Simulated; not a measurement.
**Li3VO4 (Pmn2_1): C_O, q = −1**

How does the lattice of Li3VO4 (Pmn2_1) respond to C_O at charge −1, and which states lie at the filling edge? The model is a cell of 64 host atoms with 1 O taken out and 1 C put in.

Method: plane-wave PAW DFT, PBEsol; relaxation and single points of a defect supercell at fixed charge in a uniform background.

## Step 1: Starting point

The cell holds 64 atoms: 24 Li, 8 V, 31 O and 1 C. Its edges and angles: a = 9.648 Å, b = 9.648 Å, c = 9.648 Å, α = 98.7°, β = 111.7°, γ = 118.7°. It derives from Li3VO4 (space group Pmn2_1). Nearest the centre at fractional (0.645, 0.668, 0.702): C52 at 0.00 Å, V32 at 1.72 Å, Li10 at 1.96 Å, Li16 at 1.98 Å, Li24 at 1.98 Å, O61 at 2.77 Å, O56 at 2.82 Å, O47 at 2.83 Å. The cell carries charge −1.

Screening for the image-charge correction: ε∞ = (3.25, 3.13, 3.33), ε0 = (6.65, 6.29, 7.70), computed on the host (DFPT, PBEsol).

The cell's shortest repeat is 9.6 Å.

The run is spin-polarised, with the moment locked to 1 μB.

## Step 2: Relaxing the atoms, PBEsol

Each atom starts 0.05 Å or so off its site in a random direction. Forces are taken at the zone centre alone. The cell holds 1 electron more than the neutral one, with a uniform background that keeps it neutral on the whole. The electron count is odd, so at least one spin is unpaired; this run locks the moment at 1 μB.

qm1_M1.relax/input.yaml

```yaml
crystal:
  lattice:
    - [-6.28601233, 5.41796059, 4.92165774]
    - [6.28601233, -5.41796059, 4.92165774]
    - [6.28601233, 5.41796059, -4.92165774]
  atoms:
    - { symbol: Li, position: [0.33914451, 0.12883346, 0.45779917] }
    - { symbol: Li, position: [0.33914451, 0.62883346, 0.95779917] }
    - { symbol: Li, position: [0.83914451, 0.12883346, 0.95779917] }
    - { symbol: Li, position: [0.83914451, 0.62883346, 0.45779917] }
    - { symbol: Li, position: [0.4210343, 0.38134534, 0.29220083] }
    - { symbol: Li, position: [0.4210343, 0.88134534, 0.79220083] }
    - { symbol: Li, position: [0.9210343, 0.38134534, 0.79220083] }
    - { symbol: Li, position: [0.9210343, 0.88134534, 0.29220083] }
    - { symbol: Li, position: [0.4210343, 0.12883346, 0.03968896] }
    - { symbol: Li, position: [0.4210343, 0.62883346, 0.53968896] }
    - { symbol: Li, position: [0.9210343, 0.12883346, 0.53968896] }
    - { symbol: Li, position: [0.9210343, 0.62883346, 0.03968896] }
    - { symbol: Li, position: [0.33914451, 0.38134534, 0.71031104] }
    - { symbol: Li, position: [0.33914451, 0.88134534, 0.21031104] }
    - { symbol: Li, position: [0.83914451, 0.38134534, 0.21031104] }
    - { symbol: Li, position: [0.83914451, 0.88134534, 0.71031104] }
    - { symbol: Li, position: [0.08861849, 0.25533769, 0.33328079] }
    - { symbol: Li, position: [0.08861849, 0.75533769, 0.83328079] }
    - { symbol: Li, position: [0.58861849, 0.25533769, 0.83328079] }
    - { symbol: Li, position: [0.58861849, 0.75533769, 0.33328079] }
    - { symbol: Li, position: [0.1720569, 0.25533769, 0.91671921] }
    - { symbol: Li, position: [0.1720569, 0.75533769, 0.41671921] }
    - { symbol: Li, position: [0.6720569, 0.25533769, 0.41671921] }
    - { symbol: Li, position: [0.6720569, 0.75533769, 0.91671921] }
    - { symbol: V, position: [0.08546861, 0.0005266, 0.08494202] }
    - { symbol: V, position: [0.08546861, 0.5005266, 0.58494202] }
    - { symbol: V, position: [0.58546861, 0.0005266, 0.58494202] }
    - { symbol: V, position: [0.58546861, 0.5005266, 0.08494202] }
    - { symbol: V, position: [0.16558458, 0.0005266, 0.66505798] }
    - { symbol: V, position: [0.16558458, 0.5005266, 0.16505798] }
    - { symbol: V, position: [0.66558458, 0.0005266, 0.16505798] }
    - { symbol: V, position: [0.66558458, 0.5005266, 0.66505798] }
    - { symbol: O, position: [0.2151926, 0.1676592, 0.27234667] }
    - { symbol: O, position: [0.2151926, 0.6676592, 0.77234667] }
    - { symbol: O, position: [0.7151926, 0.1676592, 0.77234667] }
    - { symbol: O, position: [0.7151926, 0.6676592, 0.27234667] }
    - { symbol: O, position: [0.41314872, 0.32682813, 0.08632059] }
    - { symbol: O, position: [0.41314872, 0.82682813, 0.58632059] }
    - { symbol: O, position: [0.91314872, 0.32682813, 0.58632059] }
    - { symbol: O, position: [0.91314872, 0.82682813, 0.08632059] }
    - { symbol: O, position: [0.2151926, 0.44284594, 0.5475334] }
    - { symbol: O, position: [0.2151926, 0.94284594, 0.0475334] }
    - { symbol: O, position: [0.7151926, 0.44284594, 0.0475334] }
    - { symbol: O, position: [0.7151926, 0.94284594, 0.5475334] }
    - { symbol: O, position: [0.14531253, 0.44284594, 0.97765333] }
    - { symbol: O, position: [0.14531253, 0.94284594, 0.47765333] }
    - { symbol: O, position: [0.64531253, 0.44284594, 0.47765333] }
    - { symbol: O, position: [0.64531253, 0.94284594, 0.97765333] }
    - { symbol: O, position: [0.14531253, 0.1676592, 0.7024666] }
    - { symbol: O, position: [0.14531253, 0.6676592, 0.2024666] }
    - { symbol: O, position: [0.64531253, 0.1676592, 0.2024666] }
    - { symbol: O, position: [0.64531253, 0.6676592, 0.7024666] }
    - { symbol: O, position: [0.37002559, 0.05452164, 0.81550395] }
    - { symbol: O, position: [0.37002559, 0.55452164, 0.31550395] }
    - { symbol: O, position: [0.87002559, 0.05452164, 0.31550395] }
    - { symbol: O, position: [0.87002559, 0.55452164, 0.81550395] }
    - { symbol: O, position: [0.48901769, 0.05452164, 0.43449605] }
    - { symbol: O, position: [0.48901769, 0.55452164, 0.93449605] }
    - { symbol: O, position: [0.98901769, 0.05452164, 0.93449605] }
    - { symbol: O, position: [0.98901769, 0.55452164, 0.43449605] }
    - { symbol: O, position: [0.49050753, 0.32682813, 0.66367941] }
    - { symbol: O, position: [0.49050753, 0.82682813, 0.16367941] }
    - { symbol: O, position: [0.99050753, 0.32682813, 0.16367941] }
    - { symbol: O, position: [0.99050753, 0.82682813, 0.66367941] }
  supercell: [1, 1, 1]
  defects: [{ substitution: { at: 51, symbol: C } }]
total_charge: -1
basis:
  ecutwfc: 420
  xc_grid: 2
hamiltonian:
  xc: pbesol
kpoints:
  mp_grid: { grid: [1, 1, 1] }
magnetization:
  spin_polarized: true
  initial_magnetization: 1
  spin_locking: { lock_magnetization: hard }
scf:
  occupations: { method: fixed }
  max_iter: 80
output:
  forces: true
  charged_corrections: { epsilon: [3.25, 3.13, 3.33], static_epsilon: [6.65, 6.29, 7.7] }
relax:
  f_tol: 0.02
  max_steps: 80
  random_displacement: { amplitude: 0.05, seed: 8667 }
checkpoint:
  write: "../qm1_M1.relax.run"
  compress: false
  write_wavefunctions: true
  write_every: 100000
```

Run with:

```
$ dft run input.yaml --threads 2 --pin off --max-ram 3768MiB --backend cpu --events-out ev --progress --plain --runs-dir out
```

Numbers of over 12 decimals in the logs are rounded to 6 here.

What it wrote:

```text
[... repeated set-up lines and file paths are left out, and long positions are rounded to six places ...]
Engine: dft, aarch64-unknown-linux-gnu
Pseudopotentials: kind: paw
Pseudopotential: Li, paw, valence charge 3, recommended cutoff 420 eV (normal), Li.paw
Pseudopotential: V, paw, valence charge 13, recommended cutoff 420 eV (normal), V.paw
Pseudopotential: O, paw, valence charge 6, recommended cutoff 420 eV (normal), O.paw
Pseudopotential: C, paw, valence charge 4, recommended cutoff 420 eV (normal), C.paw
Functional definition: PBEsol
  exchange = pbesol_x
  correlation = pbesol_c
Crystal: 64 atoms, lattice volume = 670.475 Å³
Basis set: ecut = 420 eV, 13091 PW (Γ), exchange–correlation on 144×144×144 points (8 copies of the dense FFT grid, shifted against one another)
Bands: 248, of which v1, the nominal top of the filled ones, is band 184 counted from 1 (183 counted from 0)
Symmetry: 1 space group operations
k-points: 1
Non-local potential: Li, projectors of the file, l = 0: 3, l = 1: 2, l = 2: 1
Non-local potential: V, projectors of the file, l = 0: 3, l = 1: 2, l = 2: 3, l = 3: 1
Non-local potential: O, projectors of the file, l = 0: 2, l = 1: 2, l = 2: 1
Non-local potential: C, projectors of the file, l = 0: 2, l = 1: 2, l = 2: 1
PAW form: soft (Blöchl's): semilocal exchange-correlation on the pseudo side does not see the compensation charge
PAW frozen core: V, regenerated for the run's functional, and the local potential with it (the file was generated under x = pbe(κ = 0.804, μ = 0.219515), c = pbe(β = 0.066725))
PAW frozen core: O, regenerated for the run's functional, and the local potential with it (the file was generated under x = pbe(κ = 0.804, μ = 0.219515), c = pbe(β = 0.066725))
PAW frozen core: C, regenerated for the run's functional, and the local potential with it (the file was generated under x = pbe(κ = 0.804, μ = 0.219515), c = pbe(β = 0.066725))
PAW one-centre angular grid: Li, 110 points (default); XC on 64 Gauss nodes
PAW one-centre angular grid: V, 590 points (default); XC on 64 Gauss nodes
PAW one-centre angular grid: O, 110 points (default); XC on 64 Gauss nodes
PAW one-centre angular grid: C, 110 points (default); XC on 64 Gauss nodes
Initial density: superposition of atomic densities (chi_scale 0.1, normalization cell, long waves kept (reshape's long-wave potential 0.30 eV rms))
Starting moments: Σ|m| = 1 μB on 64 of 64 sites
Initial wavefunctions: pseudopotential atomic-orbital guess
Functional: x = pbesol(κ = 0.804, μ = 0.123457), c = pbesol(β = 0.046)
SCF iter   1: F=—  HF=-45662.506252 eV  |F-HF|=—  |Δ(HF+E_count)|=         —  Δρ=5.16e-2 (↑4.82e-2 ↓5.16e-2)  dr2=1.19e2  dr2_m=2.32e-1  M=1.000 μB ∫|m|=1.047 μB  β_m=0.30  ethr=3.10e-3  ⟨swp⟩=5.0  Hψ=1330  notcnv=0  defer=120
preconditioner: auto → Resta (q_TF=auto, 2.468 Å⁻¹)  ε∞=5.1  [insulator: Δε(μ)=0.032 eV  Ē_g=11.335 eV  n_scr=170 (ndim 8)  ℏωp=22.9 eV  f_vac=0.000  ε∞_Penn≈5.1]
spin=Collinear: Resta preconditioning applied to the charge; magnetization (m = ρ↑ − ρ↓) channel mixes plain (no charge-response kernel on spin).
SCF iter   2: F=—  HF=-45649.120849 eV  |F-HF|=—  |Δ(HF+E_count)|=    1.34e1  Δρ=2.66e-2 (↑2.66e-2 ↓2.66e-2)  dr2=2.17e1  dr2_m=2.40e-1  M=1.000 μB ∫|m|=1.112 μB  β_m=0.31  ethr=3.10e-3  ⟨swp⟩=3.0  Hψ=893  notcnv=0  defer=119
SCF iter   3: F=—  HF=-45646.530178 eV  |F-HF|=—  |Δ(HF+E_count)|=    2.59e0  Δρ=1.61e-2 (↑1.55e-2 ↓1.61e-2)  dr2=8.31e0  dr2_m=1.27e-1  M=1.000 μB ∫|m|=1.107 μB  β_m=0.40  ethr=3.10e-3  ⟨swp⟩=2.0  Hψ=720  notcnv=0  defer=114
SCF iter   4: F=—  HF=-45645.489063 eV  |F-HF|=—  |Δ(HF+E_count)|=    1.04e0  Δρ=7.78e-3 (↑7.78e-3 ↓7.73e-3)  dr2=1.94e0  dr2_m=2.00e-2  M=1.000 μB ∫|m|=1.103 μB  β_m=0.45  ethr=2.26e-3  ⟨swp⟩=2.0  Hψ=632  notcnv=0  defer=110
SCF iter   5: F=—  HF=-45645.389807 eV  |F-HF|=—  |Δ(HF+E_count)|=   9.93e-2  Δρ=3.59e-3 (↑3.51e-3 ↓3.59e-3)  dr2=3.80e-1  dr2_m=3.96e-3  M=1.000 μB ∫|m|=1.108 μB  β_m=0.52  ethr=5.28e-4  ⟨swp⟩=2.0  Hψ=722  notcnv=0  defer=113
SCF iter   6: F=—  HF=-45645.421097 eV  |F-HF|=—  |Δ(HF+E_count)|=   3.13e-2  Δρ=2.74e-3 (↑2.49e-3 ↓2.74e-3)  dr2=2.17e-1  dr2_m=1.87e-3  M=1.000 μB ∫|m|=1.110 μB  β_m=0.51  ethr=1.03e-4  ⟨swp⟩=2.5  Hψ=683  notcnv=0  defer=121
SCF iter   7: F=—  HF=-45645.416885 eV  |F-HF|=—  |Δ(HF+E_count)|=   4.21e-3  Δρ=1.43e-3 (↑1.33e-3 ↓1.43e-3)  dr2=5.61e-2  dr2_m=1.14e-3  M=1.000 μB ∫|m|=1.110 μB  β_m=0.53  ethr=5.93e-5  ⟨swp⟩=3.0  Hψ=698  notcnv=0  defer=124
SCF iter   8: F=—  HF=-45645.421509 eV  |F-HF|=—  |Δ(HF+E_count)|=   4.62e-3  Δρ=7.47e-4 (↑5.52e-4 ↓7.47e-4)  dr2=1.02e-2  dr2_m=5.37e-4  M=1.000 μB ∫|m|=1.107 μB  β_m=0.57  ethr=1.53e-5  ⟨swp⟩=3.0  Hψ=584  notcnv=0  defer=125
SCF iter   9: F=—  HF=-45645.424219 eV  |F-HF|=—  |Δ(HF+E_count)|=   2.71e-3  Δρ=5.41e-4 (↑3.14e-4 ↓5.41e-4)  dr2=4.40e-3  dr2_m=3.78e-4  M=1.000 μB ∫|m|=1.105 μB  β_m=0.68  ethr=2.78e-6  ⟨swp⟩=2.0  Hψ=668  notcnv=0  defer=123
SCF iter  10: F=—  HF=-45645.424817 eV  |F-HF|=—  |Δ(HF+E_count)|=   5.98e-4  Δρ=4.70e-4 (↑3.06e-4 ↓4.70e-4)  dr2=3.55e-3  dr2_m=2.42e-4  M=1.000 μB ∫|m|=1.104 μB  β_m=0.64  ethr=1.20e-6  ⟨swp⟩=2.5  Hψ=774  notcnv=0  defer=125
SCF iter  11: F=—  HF=-45645.425087 eV  |F-HF|=—  |Δ(HF+E_count)|=   2.70e-4  Δρ=4.07e-4 (↑3.05e-4 ↓4.07e-4)  dr2=3.13e-3  dr2_m=1.49e-4  M=1.000 μB ∫|m|=1.103 μB  β_m=0.56  ethr=9.69e-7  ⟨swp⟩=2.5  Hψ=695  notcnv=0  defer=125
SCF iter  12: F=—  HF=-45645.424879 eV  |F-HF|=—  |Δ(HF+E_count)|=   2.08e-4  Δρ=2.62e-4 (↑8.81e-5 ↓2.62e-4)  dr2=5.02e-4  dr2_m=1.17e-4  M=1.000 μB ∫|m|=1.102 μB  β_m=0.78  ethr=8.54e-7  ⟨swp⟩=2.0  Hψ=581  notcnv=0  defer=122
SCF iter  13: F=—  HF=-45645.425197 eV  |F-HF|=—  |Δ(HF+E_count)|=   3.18e-4  Δρ=2.02e-4 (↑1.26e-4 ↓2.02e-4)  dr2=5.95e-4  dr2_m=4.65e-5  M=1.000 μB ∫|m|=1.102 μB  β_m=0.82  ethr=1.37e-7  ⟨swp⟩=3.0  Hψ=849  notcnv=0  defer=124
SCF iter  14: F=—  HF=-45645.425331 eV  |F-HF|=—  |Δ(HF+E_count)|=   1.34e-4  Δρ=1.48e-4 (↑1.43e-4 ↓1.48e-4)  dr2=6.62e-4  dr2_m=7.10e-6  M=1.000 μB ∫|m|=1.101 μB  β_m=0.66  ethr=1.37e-7  ⟨swp⟩=3.0  Hψ=852  notcnv=0  defer=125
SCF iter  15: F=—  HF=-45645.425268 eV  |F-HF|=—  |Δ(HF+E_count)|=   6.30e-5  Δρ=6.80e-5 (↑5.54e-5 ↓6.80e-5)  dr2=1.01e-4  dr2_m=2.84e-6  M=1.000 μB ∫|m|=1.101 μB  β_m=0.65  ethr=1.37e-7  ⟨swp⟩=2.0  Hψ=776  notcnv=0  defer=125
SCF iter  16: F=—  HF=-45645.425272 eV  |F-HF|=—  |Δ(HF+E_count)|=   4.01e-6  Δρ=3.76e-5 (↑3.18e-5 ↓3.76e-5)  dr2=3.57e-5  dr2_m=7.76e-7  M=1.000 μB ∫|m|=1.101 μB  β_m=0.65  ethr=2.76e-8  ⟨swp⟩=2.0  Hψ=686  notcnv=0  defer=125
[...]
SCF iter   1: F=—  HF=-45647.116523 eV  |F-HF|=—  |Δ(HF+E_count)|=         —  Δρ=1.92e-4 (↑1.64e-4 ↓1.92e-4)  dr2=7.16e-4  dr2_m=2.22e-5  M=1.000 μB ∫|m|=1.107 μB  β_m=0.30  ethr=2.23e-6  ⟨swp⟩=5.0  Hψ=867  notcnv=0  defer=125
SCF iter   2: F=—  HF=-45647.116538 eV  |F-HF|=—  |Δ(HF+E_count)|=   1.45e-5  Δρ=1.20e-4 (↑9.26e-5 ↓1.20e-4)  dr2=1.78e-4  dr2_m=1.30e-5  M=1.000 μB ∫|m|=1.106 μB  β_m=0.41  ethr=1.95e-7  ⟨swp⟩=1.0  Hψ=512  notcnv=0  defer=108
SCF iter   3: F=—  HF=-45647.116545 eV  |F-HF|=—  |Δ(HF+E_count)|=   7.35e-6  Δρ=6.88e-5 (↑4.76e-5 ↓6.88e-5)  dr2=6.11e-5  dr2_m=5.43e-6  M=1.000 μB ∫|m|=1.106 μB  β_m=0.55  ethr=4.86e-8  ⟨swp⟩=2.0  Hψ=618  notcnv=0  defer=107
SCF iter   4: F=—  HF=-45647.116043 eV  |F-HF|=—  |Δ(HF+E_count)|=   5.02e-4  Δρ=4.50e-5 (↑3.75e-5 ↓4.50e-5)  dr2=4.90e-5  dr2_m=1.21e-6  M=1.000 μB ∫|m|=1.106 μB  β_m=0.44  ethr=1.67e-8  ⟨swp⟩=2.0  Hψ=698  notcnv=0  defer=107
SCF iter   5: F=—  HF=-45647.116038 eV  |F-HF|=—  |Δ(HF+E_count)|=   5.00e-6  Δρ=2.09e-5 (↑1.12e-5 ↓2.09e-5)  dr2=4.17e-6  dr2_m=7.10e-7  M=1.000 μB ∫|m|=1.106 μB  β_m=0.72  ethr=1.33e-8  ⟨swp⟩=2.0  Hψ=582  notcnv=0  defer=107
SCF iter   6: F=—  HF=-45647.116040 eV  |F-HF|=—  |Δ(HF+E_count)|=   1.99e-6  Δρ=1.51e-5 (↑1.43e-5 ↓1.51e-5)  dr2=6.58e-6  dr2_m=1.40e-7  M=1.000 μB ∫|m|=1.106 μB  β_m=0.72  ethr=1.14e-9  ⟨swp⟩=2.5  Hψ=744  notcnv=0  defer=107
SCF iter   7: F=—  HF=-45647.116039 eV  |F-HF|=—  |Δ(HF+E_count)|=   4.08e-7  Δρ=7.82e-6 (↑6.41e-6 ↓7.82e-6)  dr2=1.46e-6  dr2_m=4.35e-8  M=1.000 μB ∫|m|=1.106 μB  β_m=0.67  ethr=1.14e-9  ⟨swp⟩=2.0  Hψ=742  notcnv=0  defer=107
SCF iter   8: F=—  HF=-45647.116039 eV  |F-HF|=—  |Δ(HF+E_count)|=   2.90e-8  Δρ=4.05e-6 (↑3.36e-6 ↓4.05e-6)  dr2=3.14e-7  dr2_m=1.05e-8  M=1.000 μB ∫|m|=1.106 μB  β_m=0.60  ethr=3.99e-10  ⟨swp⟩=2.0  Hψ=650  notcnv=0  defer=107
iter 9 did not close the SCF: its close was put off for a magnetic moment that had not settled (scf_convergence_deferred on its scf_iter line)
SCF iter   9: F=-45647.116039 eV  HF=-45647.116039 eV  |F-HF|=1.35e-9  |Δ(HF+E_count)|=   2.70e-8  Δρ=1.22e-6 (↑7.79e-7 ↓1.22e-6)  dr2=2.45e-8  dr2_m=1.79e-9  M=1.000 μB ∫|m|=1.106 μB  β_m=0.75  ethr=2.72e-11  ⟨swp⟩=2.0  Hψ=1237  notcnv=0
SCF iter  10: F=-45647.116039 eV  HF=-45647.116039 eV  |F-HF|=2.00e-8  |Δ(HF+E_count)|=   8.27e-9  Δρ=8.95e-7 (↑8.83e-7 ↓8.95e-7)  dr2=2.42e-8  dr2_m=8.19e-11  M=1.000 μB ∫|m|=1.106 μB  ethr=6.68e-12  ⟨swp⟩=1.0  Hψ=1246  notcnv=0
SCF 9 converged in 10 iterations: F = -45647.116039 eV  dr2 = 2.42e-8
relax step   9: F+E_penalty+E_count = -45647.11603936 eV  Δ(F+E_penalty+E_count) = -1.053e-4 eV  max|allowed force component| = 1.097e-2 eV/Å  Δτ_max = 0.0046 Å  (10 SCF iters, accepted)
NSCF: frozen V_eff on 1 k-points
the band table was solved once a step of the walk had ended and its energy, with any forces and stress, was formed, with the checks that follow a solve (2114 applications of the Hamiltonian). They found nothing against the state; [...]
SCF converged after 10 iterations
Stability checked in part: among states of this total moment the steps that led to this state did not find it unstable. No probe was made; neither looks for a lower state of another moment (fixed_total_moment; see scf.lower_state_search)
Magnetization: 1.0000 μB (184.0000 up, 183.0000 down)
Absolute magnetization: 1.1249 μB (∫|ρ↑−ρ↓|, with the PAW one-centre terms)
Spin contamination: 0.0057 ħ² per cell (⟨S²⟩ above its minimum at these occupations)
Per-site moments (μB) at R_I (Å): [(-6.228411685648615e-5, 0.764517), (1.9343844599704653e-5, 0.801396), (1.0775735799650046e-5, 0.797878), [... 61 left out ...]
Free energy (F): -45647.116039 eV
Harris-Foulkes:  -45647.116039 eV  (|F-HF|=2.00e-8)
Internal energy: -45647.116039 eV  (E = F + TS)
E sigma→0 (E₀):  -45647.116039 eV
Fermi energy:    5.635921 (↑ 5.383291, ↓ 5.635921) eV
--- Per-component energies (eV) ---
  E_band       = -4885.512158
  E_kinetic    = 8760.363411
  E_local      = -28903.005303  (includes V_loc(G=0)·N_el)
  E_nonlocal   = 344.930924
  E_hartree    = 11242.523643
  E_xc         = -3615.419754
  E_vxc        = -4630.452982  (∫ρ·V_xc dr)
  E_paw        = -13961.342477  (= ΣΔE_a)
  E_vpaw       = -2942.473688  (= ΣTr[D̂ρ^β])
  E_aug_tail   = 0.078957  (compensation charges beyond the density's cutoff)
  E_ewald      = -19517.557900
  E_core_change = 2.312458  (= ΣΔE_core)
  E_smearing   = -0.000000  (= −TS)
  E_closure    = 0.000000  (closes the sum)
  E_deformation_potential = -15.053462  (in the stress; not in F)
  Σ components = -45647.116039   (vs F -45647.116039, Δ=0.00e0)
--- Forces (eV/Å), atoms counted from 1 ---
  atom   1  Li     0.00048488     0.00107901     0.00044669
  atom   2  Li     0.00114610     0.00082639     0.00211667
  [... 7 atoms left out ...]
  atom  10  Li     0.00025490     0.00003044     0.00038267
  [... 2 atoms left out ...]
  atom  13  Li    -0.00641032     0.00469601     0.00202104
  [... 2 atoms left out ...]
  atom  16  Li     0.00012726     0.00249741     0.00089614
  [... 7 atoms left out ...]
  atom  24  Li    -0.00125324     0.00091962     0.00075553
  [... 7 atoms left out ...]
  atom  32  V     -0.00454071     0.00256342    -0.00781233
  [... 14 atoms left out ...]
  atom  47  O      0.00512979     0.00215996    -0.00493389
  [... 4 atoms left out ...]
  atom  52  C      0.00447149    -0.00501810     0.00152635
  [... 3 atoms left out ...]
  atom  56  O      0.00024678    -0.00521769    -0.00232427
  [... 4 atoms left out ...]
  atom  61  O     -0.00075457    -0.00040163     0.00412159
  [... 2 atoms left out ...]
  atom  64  O      0.00097108    -0.00099716     0.00338488
  max |Σ_I F_I| component: 2.48e-5 eV/Å
--- Charged-cell corrections in eV (Makov–Payne, q = -1.000 e, ε = [6.650, 6.290, 7.700]) ---
  F (periodic)     = -45647.116039  (uncorrected; the corrections below are reported, never added to it)
  E_corr1          = +0.345639  (monopole, q²α_M/2ε̄L, of the cell on which ε is isotropic)
  F Makov-Payne    = -45646.770400  (F + E_corr1; no measured alignment; for a localised charge, not one spread in a band: unchecked)
  no potential alignment in this run, which stands beside a crystal: run the host's input off dft write-host-input, and read the two finished runs by dft place-levels (neither reads a slab, a wire or a sheet, whose cell leaves a vacuum)
--- Band table (eV) ---
  k-point 0 ↑: bands = ["-59.9165", "-59.8928", "-59.8254", "-59.8057", [... 240 left out ...] "13.8068", "13.8777", "14.0087", "14.1052"]
  k-point 0 ↓: bands = ["-59.9170", "-59.8895", "-59.8223", "-59.8058", [... 240 left out ...] "13.8315", "13.9139", "14.0404", "14.1249"]
--- Relaxed structure (9 steps of the walk, 9 accepted, 0 SCFs on fresh bases) ---
  F+E_penalty+E_count = -45647.11603936 eV   max|allowed force component| = 1.097e-2 eV/Å
  atoms:
    - { symbol: Li, position: [0.341685, 0.128445, 0.458005] }
    - { symbol: Li, position: [0.336485, 0.628640, 0.957213] }
    [... 7 atoms left out ...]
    - { symbol: Li, position: [0.411600, 0.630705, 0.538192] }
    [... 2 atoms left out ...]
    - { symbol: Li, position: [0.378941, 0.411511, 0.709202] }
    [... 2 atoms left out ...]
    - { symbol: Li, position: [0.844360, 0.884499, 0.710482] }
    [... 7 atoms left out ...]
    - { symbol: Li, position: [0.668127, 0.760329, 0.924710] }
    [... 7 atoms left out ...]
    - { symbol: V, position: [0.668189, 0.485355, 0.662786] }
    [... 14 atoms left out ...]
    - { symbol: O, position: [0.642388, 0.435371, 0.468534] }
    [... 4 atoms left out ...]
    - { symbol: C, position: [0.642067, 0.656409, 0.704214] }
    [... 3 atoms left out ...]
    - { symbol: O, position: [0.879583, 0.552615, 0.823325] }
    [... 4 atoms left out ...]
    - { symbol: O, position: [0.487083, 0.306555, 0.662601] }
    [... 2 atoms left out ...]
    - { symbol: O, position: [0.999965, 0.835021, 0.664852] }
```

Elapsed: 3.3 min, on 2 threads of Arm Neoverse V1, shared host; peak memory 1.4 GiB.

(Part 1 of 2 ends here.)

[Logs are printed without paths, hosts, clocks, repeated set-up lines and the standing remarks that a program may print on its own settings, such as how far it seeks lower states.]

[Hosts, paths, dates, database ids (printed as entryN), source tags and the programs' standing remarks are cut or masked in the printed files.]

[A defect's name tells the site on which it was built; relaxed atoms can leave that site.]

[For some hosts the program warned that the k-mesh of the response run may be too coarse for force constants and the static dielectric constant; such warnings are not shown here.]
